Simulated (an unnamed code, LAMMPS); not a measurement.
# Elastic response of glassy CaAl2SiO6 (120 atoms)

Aim: relax glassy CaAl2SiO6 (120 atoms), then change its volume and shape to read moduli from the stress.

Method: Kohn-Sham DFT, PBE, PAW (set soft_2), plane waves, in the unnamed code.

## Step 1: The starting structure

The cell holds 120 atoms: 24 Al, 12 Ca, 72 O and 12 Si. Cell: a = 11.248 Å, b = 11.248 Å, c = 11.248 Å, α = 90.0°, β = 90.0°, γ = 90.0°. 120 atoms (24 Al, 12 Ca, 72 O, 12 Si) placed at random at 2.9 g/cm³, melted at 4500 K for 20 ps at fixed volume with the Morse and Coulomb pair potential with partial charges (Pedone, Malavasi, Menziani, Cormack and Segre, J. Phys. Chem. B 110, 11780 (2006)). Quenched from 4500 K to 300 K at 20 K/ps and fixed volume, held 20 ps at zero pressure.

What the set-up can't give: The quench rate of 20 K/ps is many orders above laboratory rates, so the cell is likely richer in defects and strain than a real sample. The network of bonds at the start is that of the classical potential that made the cell, and needn't be the one that DFT or experiment would give. The Brillouin zone is sampled at Γ only.

## Step 2: Single point at the start

A single point comes first, to see the forces before anything moves.

input.yaml

```yaml
crystal:
  lattice:
    - [11.24782, 0.0, 0.0]
    - [0.0, 11.24782, 0.0]
    - [0.0, 0.0, 11.24782]
  atoms:
    - { symbol: Al, position: [0.52514, 0.70291, 0.72726] }
    - { symbol: Al, position: [0.72908, 0.96114, 0.96148] }
    - { symbol: Al, position: [0.47548, 0.2837, 0.41708] }
    - { symbol: Al, position: [0.33028, 0.40784, 0.82371] }
    - { symbol: Al, position: [0.27521, 0.10094, 0.44572] }
    - { symbol: Al, position: [0.06492, 0.48697, 0.89818] }
    - { symbol: Al, position: [0.9747, 0.94059, 0.12287] }
    - { symbol: Al, position: [0.63957, 0.73753, 0.12526] }
    - { symbol: Al, position: [0.7168, 0.02872, 0.53308] }
    - { symbol: Al, position: [0.92675, 0.86426, 0.55433] }
    - { symbol: Al, position: [0.58928, 0.52677, 0.37713] }
    - { symbol: Al, position: [0.12229, 0.37261, 0.10266] }
    - { symbol: Al, position: [0.86373, 0.59384, 0.47252] }
    - { symbol: Al, position: [0.67589, 0.3111, 0.18274] }
    - { symbol: Al, position: [0.51139, 0.47125, 0.6142] }
    - { symbol: Al, position: [0.85518, 0.72788, 0.9474] }
    - { symbol: Al, position: [0.86799, 0.1158, 0.30714] }
    - { symbol: Al, position: [0.09288, 0.68616, 0.08117] }
    - { symbol: Al, position: [0.73105, 0.52885, 0.99] }
    - { symbol: Al, position: [0.74108, 0.87222, 0.7401] }
    - { symbol: Al, position: [0.26373, 0.4458, 0.31433] }
    - { symbol: Al, position: [0.13794, 0.11031, 0.19559] }
    - { symbol: Al, position: [0.90938, 0.51369, 0.16138] }
    - { symbol: Al, position: [0.71471, 0.15144, 0.76909] }
    - { symbol: Ca, position: [0.19312, 0.3604, 0.5972] }
    - { symbol: Ca, position: [0.43823, 0.1737, 0.68017] }
    - { symbol: Ca, position: [0.75828, 0.32463, 0.50203] }
    - { symbol: Ca, position: [0.62686, 0.0205, 0.22809] }
    - { symbol: Ca, position: [0.0582, 0.88776, 0.85398] }
    - { symbol: Ca, position: [0.30908, 0.91223, 0.15516] }
    - { symbol: Ca, position: [0.39187, 0.23006, 0.16709] }
    - { symbol: Ca, position: [0.19011, 0.90228, 0.61922] }
    - { symbol: Ca, position: [0.88288, 0.22386, 0.03885] }
    - { symbol: Ca, position: [0.29332, 0.63404, 0.58182] }
    - { symbol: Ca, position: [0.38561, 0.54644, 0.04442] }
    - { symbol: Ca, position: [0.19169, 0.15343, 0.90788] }
    - { symbol: O, position: [0.37846, 0.46476, 0.68847] }
    - { symbol: O, position: [0.98588, 0.11269, 0.22109] }
    - { symbol: O, position: [0.58479, 0.01386, 0.00606] }
    - { symbol: O, position: [0.11871, 0.99306, 0.08022] }
    - { symbol: O, position: [0.86136, 0.01007, 0.02945] }
    - { symbol: O, position: [0.55257, 0.33584, 0.54783] }
    - { symbol: O, position: [0.83526, 0.61361, 0.06292] }
    - { symbol: O, position: [0.8984, 0.61659, 0.27936] }
    - { symbol: O, position: [0.98021, 0.24611, 0.6549] }
    - { symbol: O, position: [0.78938, 0.40741, 0.10382] }
    - { symbol: O, position: [0.92237, 0.2471, 0.39995] }
    - { symbol: O, position: [0.26843, 0.27689, 0.76801] }
    - { symbol: O, position: [0.43187, 0.3743, 0.92785] }
    - { symbol: O, position: [0.51743, 0.16113, 0.32154] }
    - { symbol: O, position: [0.39413, 0.86388, 0.97155] }
    - { symbol: O, position: [0.58732, 0.2234, 0.83394] }
    - { symbol: O, position: [0.4312, 0.01713, 0.81219] }
    - { symbol: O, position: [0.74268, 0.78011, 0.24175] }
    - { symbol: O, position: [0.76768, 0.03515, 0.38876] }
    - { symbol: O, position: [0.71701, 0.56225, 0.4527] }
    - { symbol: O, position: [0.2366, 0.46788, 0.16539] }
    - { symbol: O, position: [0.99333, 0.39583, 0.23006] }
    - { symbol: O, position: [0.13047, 0.7197, 0.22032] }
    - { symbol: O, position: [0.51385, 0.84328, 0.41516] }
    - { symbol: O, position: [0.8627, 0.83032, 0.82916] }
    - { symbol: O, position: [0.78883, 0.40482, 0.69415] }
    - { symbol: O, position: [0.61643, 0.56813, 0.69062] }
    - { symbol: O, position: [0.23266, 0.06332, 0.30131] }
    - { symbol: O, position: [0.83169, 0.23273, 0.83926] }
    - { symbol: O, position: [0.87106, 0.61811, 0.64698] }
    - { symbol: O, position: [0.23548, 0.70726, 0.99934] }
    - { symbol: O, position: [0.21356, 0.47287, 0.89078] }
    - { symbol: O, position: [0.72077, 0.81865, 0.01009] }
    - { symbol: O, position: [0.93864, 0.88255, 0.25797] }
    - { symbol: O, position: [0.60892, 0.60521, 0.05039] }
    - { symbol: O, position: [0.54712, 0.6374, 0.28103] }
    - { symbol: O, position: [0.48355, 0.55418, 0.48711] }
    - { symbol: O, position: [0.24542, 0.81976, 0.80077] }
    - { symbol: O, position: [0.72874, 0.01176, 0.8182] }
    - { symbol: O, position: [0.44126, 0.78178, 0.61511] }
    - { symbol: O, position: [0.7585, 0.1847, 0.20224] }
    - { symbol: O, position: [0.52535, 0.8324, 0.18837] }
    [... 36 atom lines left out ...]
    - { symbol: Si, position: [0.04367, 0.11664, 0.62211] }
    - { symbol: Si, position: [0.56841, 0.32232, 0.93386] }
    - { symbol: Si, position: [0.8645, 0.7685, 0.29527] }
    - { symbol: Si, position: [0.76061, 0.5486, 0.72404] }
    - { symbol: Si, position: [0.3216, 0.76215, 0.89683] }
    - { symbol: Si, position: [0.4836, 0.76196, 0.30334] }
kpoints:
  mp_grid: { grid: [1, 1, 1] }
hamiltonian:
  xc: pbe
scf:
  occupations: { method: gaussian, width: 0.025 }
output:
  forces: true
```

Command:

```
dft run input.yaml --threads 4 --pin off --max-ram 8192MiB --backend cpu --events-out ev --progress --plain --runs-dir out
```

Numbers of over 12 decimals in the logs are rounded to 6 here.

The program printed:

```text
Engine: dft, x86_64-unknown-linux-gnu
Pseudopotentials: kind: paw
Pseudopotential: Al, paw, valence charge 3, recommended cutoff 420 eV (normal), Al.paw
Pseudopotential: Ca, paw, valence charge 10, recommended cutoff 420 eV (normal), Ca.paw
Pseudopotential: O, paw, valence charge 6, recommended cutoff 420 eV (normal), O.paw
Pseudopotential: Si, paw, valence charge 4, recommended cutoff 420 eV (normal), Si.paw
[... 5 lines on functional and potentials left out ...]
Crystal: 120 atoms, lattice volume = 1423.001 Å³
Basis set: ecut = 420 eV, 27825 PW (Γ), exchange–correlation on 160×160×160 points (8 copies of the dense FFT grid, shifted against one another)
Bands: 456, of which v1, the nominal top of the filled ones, is band 336 counted from 1 (335 counted from 0)
Symmetry: 1 space group operations
Space group: P1 (ITA 1), of the structure as read, at distance tolerance 1.1e-4 Å
k-points: 1
[... 9 lines on functional and potentials left out ...]
Initial density: superposition of atomic densities (neutral atoms: chi_scale 0, normalization atom), corrected by the library's trained network
Initial wavefunctions: pseudopotential atomic-orbital guess
Functional: x = pbe(κ = 0.804, μ = 0.219515), c = pbe(β = 0.066725)
SCF iter   1: F=—  HF=-83343.568320 eV  |F-HF|=—  |Δ(HF+E_count)|=         —  Δρ=2.38e-3  dr2=1.26e-1  ethr=1.77e-3  ⟨swp⟩=7.0  Hψ=2171  notcnv=0  defer=88
preconditioner: auto → Resta (q_TF=auto, 2.408 Å⁻¹)  ε∞=3.6  [insulator: Δε(μ)=3.502 eV  Ē_g=15.630 eV  σ=0.025 eV  W_gap=1.00  n_scr=340 (ndim 8)  ℏωp=25.1 eV  f_vac=0.039  D(μ)=0.00/eV (n_scr^D=0)  ε∞_Penn≈3.6]
SCF iter   2: F=—  HF=-83343.556050 eV  |F-HF|=—  |Δ(HF+E_count)|=   1.23e-2  Δρ=1.24e-3  dr2=3.09e-2  ethr=1.88e-5  ⟨swp⟩=2.0  Hψ=854  notcnv=0  defer=115
SCF iter   3: F=—  HF=-83343.556656 eV  |F-HF|=—  |Δ(HF+E_count)|=   6.06e-4  Δρ=5.77e-4  dr2=7.74e-3  ethr=4.59e-6  ⟨swp⟩=2.0  Hψ=567  notcnv=0  defer=48
automatic band count: iteration 3 solves 389 bands in place of 456: the levels show a gap, and the empty bands left out lie too high to hold charge; the band table lists the bands solved (type scf.n_extra_bands for more)
SCF iter   4: F=—  HF=-83343.556026 eV  |F-HF|=—  |Δ(HF+E_count)|=   6.30e-4  Δρ=1.87e-4  dr2=5.77e-4  ethr=1.15e-6  ⟨swp⟩=2.0  Hψ=562  notcnv=0  defer=48
SCF iter   5: F=—  HF=-83343.556067 eV  |F-HF|=—  |Δ(HF+E_count)|=   4.15e-5  Δρ=1.16e-4  dr2=1.70e-4  ethr=8.59e-8  ⟨swp⟩=2.0  Hψ=562  notcnv=0  defer=48
SCF iter   6: F=—  HF=-83343.556030 eV  |F-HF|=—  |Δ(HF+E_count)|=   3.76e-5  Δρ=4.51e-5  dr2=2.67e-5  ethr=2.53e-8  ⟨swp⟩=2.0  Hψ=562  notcnv=0  defer=48
SCF iter   7: F=—  HF=-83343.553343 eV  |F-HF|=—  |Δ(HF+E_count)|=   2.69e-3  Δρ=1.50e-5  dr2=2.91e-6  ethr=3.98e-9  ⟨swp⟩=2.0  Hψ=716  notcnv=0  defer=48
SCF iter   8: F=—  HF=-83343.553345 eV  |F-HF|=—  |Δ(HF+E_count)|=   1.60e-6  Δρ=8.28e-6  dr2=8.92e-7  ethr=4.33e-10  ⟨swp⟩=2.0  Hψ=584  notcnv=0  defer=48
SCF iter   9: F=-83343.553345 eV  HF=-83343.553345 eV  |F-HF|=2.46e-9  |Δ(HF+E_count)|=   3.37e-7  Δρ=2.52e-6  dr2=8.35e-8  ethr=1.49e-11  ⟨swp⟩=3.0  Hψ=1304  notcnv=0
SCF 1 converged in 9 iterations: F = -83343.553345 eV  dr2 = 8.35e-8
  greatest PAW one-centre occupation: 0.995 electrons in one spin orbital (limit 2), on the Ca atom at site 32 (counted from 0), in its partial waves of l = 0
SCF converged after 9 iterations
Free energy (F): -83343.553345 eV
Harris-Foulkes:  -83343.553345 eV  (|F-HF|=2.46e-9)
Internal energy: -83343.553345 eV  (E = F + TS)
E sigma→0 (E₀):  -83343.553345 eV
Fermi energy:    7.652247 eV
--- Per-component energies (eV) ---
  E_band       = -2482.160532
  E_kinetic    = 17394.907973
  E_local      = -38399.125951  (includes V_loc(G=0)·N_el)
  E_nonlocal   = 4764.146294
  E_hartree    = 13761.982029
  E_xc         = -8682.725143
  E_vxc        = -10229.784058  (∫ρ·V_xc dr)
  E_paw        = -39117.664375  (= ΣΔE_a)
  E_vpaw       = -3536.435261  (= ΣTr[D̂ρ^β])
  E_aug_tail   = 0.182481  (compensation charges beyond the density's cutoff)
  E_ewald      = -33065.256653
  E_smearing   = -0.000000  (= −TS)
  E_closure    = -0.000000  (closes the sum)
  Σ components = -83343.553345   (vs F -83343.553345, Δ=0.00e0)
--- Forces (eV/Å), atoms counted from 1 ---
  atom   1  Al    -1.79710220    -0.32323944     0.42645499
  atom   2  Al     0.04954841     0.05313888     1.37852753
  atom   3  Al     1.09886025     0.22868199    -1.79498031
  atom   4  Al    -1.77180171    -0.71457277    -1.33707222
  atom   5  Al    -0.13451969     0.31000453    -0.44714388
  atom   6  Al    -0.50004595     0.55564381     0.81024191
  atom   7  Al    -0.81632689     0.33077226    -2.00096984
  atom   8  Al     1.61866817    -0.26206681    -0.52634457
  atom   9  Al    -0.77857723    -0.94595433     0.41807941
  atom  10  Al    -0.42366381    -0.68438102    -0.40536199
  atom  11  Al     0.40657317    -0.43443728    -0.12838449
  atom  12  Al     0.30793211     1.62663488     2.17281409
  atom  13  Al    -0.41643284     0.55054356    -1.86627670
  atom  14  Al     1.52549887     2.27534812     1.16840902
[...]
atom 119  Si     1.03369611     0.12178434     1.45049327
  atom 120  Si    -0.18478235    -0.96590918     0.96031455
  max |Σ_I F_I| component: 1.20e-4 eV/Å
```

Run time: 8.4 s. Hardware: 4 threads of Intel Xeon 6975P-C (Granite Rapids), shared host; peak memory 2.1 GiB; 31 s of CPU time.

The column dr2 measures how far the density is from self-consistency, as an energy; F and HF (Harris–Foulkes) agree once it is small.

The r.m.s. force at the start is 1.2 eV/Å.

(Continued in part 2 of 5.)

[Logs are printed without paths, hosts, clocks, repeated set-up lines and the standing remarks that a program may print on its own settings, such as how far it seeks lower states.]

[Hosts, paths, dates, database ids (printed as entryN), source tags and the programs' standing remarks are cut or masked in the printed files.]
